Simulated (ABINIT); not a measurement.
Records of electronic-structure calculations.

```
! title: ZnS (F-43m): Raman and infrared activity
! method: DFT LDA, scalar-relativistic, plane waves, PseudoDojo norm-conserving pseudopotentials
! program: ABINIT 10.8.3
! settings of one run: cutoff 38 Ha, 8×8×8 k-mesh, nonlocal form Legendre, fixed occupations, q point (0, 0, 0), field response on, Raman on, tolvrs 1.00e-10
! notes: The database entry behind the starting cell differs from later determinations by our own check (about 0.1 % short). The program’s warnings: input ival=0 not equal disk file ival=13
. The base run prints -0.44 GPa, mostly the error of a finite basis; the relaxation, with a smoothed and higher cutoff, had brought the cell to rest. These are harmonic frequencies at zero temperature: anharmonic shifts and linewidths and thermal expansion are left out.
! space group after relaxation: F-43m
! volume per atom: 18.6 Å³
! highest optical zone-centre mode (no LO-TO term): 291.9 cm⁻¹
! highest mode moved by the LO-TO term: 348.2 cm⁻¹
! mean high-frequency dielectric constant: 6.21
! largest Born charge in size (third of the trace): 1.91 e
! mean static dielectric constant: 8.84
! imaginary optical modes at the zone centre (no q mesh in this session): none
CELL_PARAMETERS angstrom
-2.64759 0.00000 2.64759
0.00000 2.64759 2.64759
-2.64759 2.64759 0.00000
ATOMIC_POSITIONS crystal
Zn 0.25000 0.25000 0.25000
S 0.00000 0.00000 0.00000
```

Wall times in the study that this comes from, which may hold more runs than are used here (ABINIT, LDA, ZnS, 2 atoms), on shared hosts:

| run | k-mesh | cutoff | hardware | runs | wall time |
| --- | --- | --- | --- | --- | --- |
| single point | 6×6×6 | 38 Ha | 8 MPI ranks of Arm Neoverse N1 | 1 | 13 s |
| relax cell and atoms | 10×10×10 | 47 Ha | 8 MPI ranks of Arm Neoverse N1 | 1 | 3 min |
| single point | 8×8×8 | 38 Ha | 8 MPI ranks of Arm Neoverse N1 | 1 | 39 s |
| non-self-consistent bands | 12×12×12 | 38 Ha | 8 MPI ranks of Arm Neoverse N1 | 1 | 19 s |
| zone-centre linear response | 8×8×8 | 38 Ha | 8 MPI ranks of Arm Neoverse N1 | 1 | 59 min |
| zone-centre analysis | 8×8×8 | 38 Ha | 1 thread of Arm Neoverse N1 | 2 | 1 s each |

Each time is that of one step. Some steps read the files of earlier runs, which need not all be listed here.

[Host names and launcher messages were left out of these logs when they were recorded.]

[Logs are printed without paths, hosts, clocks, repeated set-up lines and the standing remarks that a program may print on its own settings, such as how far it seeks lower states.]

[Hosts, paths, dates, database ids (printed as entryN), source tags and the programs' standing remarks are cut or masked in the printed files.]
